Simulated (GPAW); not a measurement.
Entries from a set of simulations; values are calculated unless marked as measured.

## NaNbSe2 (P6_3/mmc): one start, several treatments of the self-energy

The structure is hexagonal, space group P6_3/mmc (No. 194). Conventional cell: a = 3.476 Å, b = 3.476 Å, c = 15.366 Å, α = 90.00°, β = 90.00°, γ = 120.00°. Nearest to Na lie 6 Se at 2.95 Å. Nearest to Nb lie 6 Se at 2.61 Å. Nearest to Se lie 3 Nb at 2.61 Å and 3 Na at 2.95 Å. Farther neighbours and most contacts between anions are not listed.

```xyz
8
Lattice="3.4760 0.0000 0.0000 -1.7380 3.0103 0.0000 0.0000 0.0000 15.3660" Properties=species:S:1:pos:R:3 pbc="T T T"
Na    0.0000    0.0000    0.0000
Na    0.0000    0.0000    7.6830
Nb    0.0000    0.0000    3.8415
Nb    0.0000    0.0000   11.5245
Se    0.0000    2.0069    2.1666
Se    1.7380    1.0034    9.8496
Se    0.0000    2.0069    5.5164
Se    1.7380    1.0034   13.1994
```

| Property | Result |
| --- | --- |
| method | DFT, LDA, plane waves, PAW (and 3 further levels or steps) |
| program | GPAW 26.7.0 |
| settings of one run | cutoff 450 eV, GPAW PAW setups 1.2.1 data release, 3×3×1 k-mesh, nbands 375 |
| notes | The cell and positions come from the Crystallography Open Database and are kept as given unless a step says otherwise. Limits: no spin-orbit coupling. Bands and cutoff are finite, so the gap is not at the basis limit. The miss can reach some tenths of an eV and take either sign; the mesh is an error of its own. The program warns of a poor linear fit in the extrapolation of some level, so the extrapolated values are rough. The 3×3×1 mesh is coarse for this cell, which bears on the long-range parts of exchange and screening. |
| G0W0, Godby-Needs plasmon pole | 1.189 eV |
| one-shot HSE06 | 1.425 eV |
| G0W0, extrapolated in the cutoff | 1.291 eV |
| one-shot Hartree-Fock | 4.994 eV |
| G0W0, full frequency, Hilbert transform | 1.187 eV |
| known limits | not at the basis limit; no spin-orbit coupling; coarse k mesh |

One-shot HSE06: +0.236 eV against G0W0, Godby-Needs plasmon pole. G0W0, extrapolated in the cutoff: +0.103 eV against G0W0, Godby-Needs plasmon pole, at other bands or cutoff, so not like for like.

Wall times in the study that this comes from, which may hold more runs than are used here (GPAW, NaNbSe2, 8 atoms, cutoff 450 eV), on shared hosts:

| run | level | k-mesh | bands | screening cutoff | frequencies | hardware | wall time |
| --- | --- | --- | --- | --- | --- | --- | --- |
| SCF | LDA | 6×6×2 | – | – | – | 4 MPI ranks of Arm Neoverse V2 | 19 s |
| states at fixed density | LDA | 3×3×1 | 375 | – | – | 3 MPI ranks of Arm Neoverse V2 | 42 s |
| G0W0 | LDA | 3×3×1 | 169 | 60 eV | plasmon pole | 4 MPI ranks of Arm Neoverse V2 | 20 s |
| hybrid levels | HSE06 on LDA | 3×3×1 | – | – | – | 4 MPI ranks of Arm Neoverse V2 | 3.2 s |
| G0W0 | LDA | 3×3×1 | – | 100 eV | plasmon pole | 4 MPI ranks of Arm Neoverse V2 | 2.2 min |
| hybrid levels | Hartree-Fock on LDA | 3×3×1 | – | – | – | 4 MPI ranks of Arm Neoverse V2 | 3.2 s |
| G0W0 | LDA | 3×3×1 | 169 | 60 eV | full frequency | 4 MPI ranks of Arm Neoverse V2 | 52 s |

Each time is that of one step. Some steps read the files of earlier runs, which need not all be listed here.

[Paths, hosts, dates, memory and timing lines, banners, echoed tables and standing remarks are left out of the program output.]

[Logs are printed without paths, hosts, clocks, repeated set-up lines and the standing remarks that a program may print on its own settings, such as how far it seeks lower states.]

[Runs of the session that timed out or met a known fault of the program may be left out.]

[Hosts, paths, dates, database ids (printed as entryN), source tags and the programs' standing remarks are cut or masked in the printed files.]
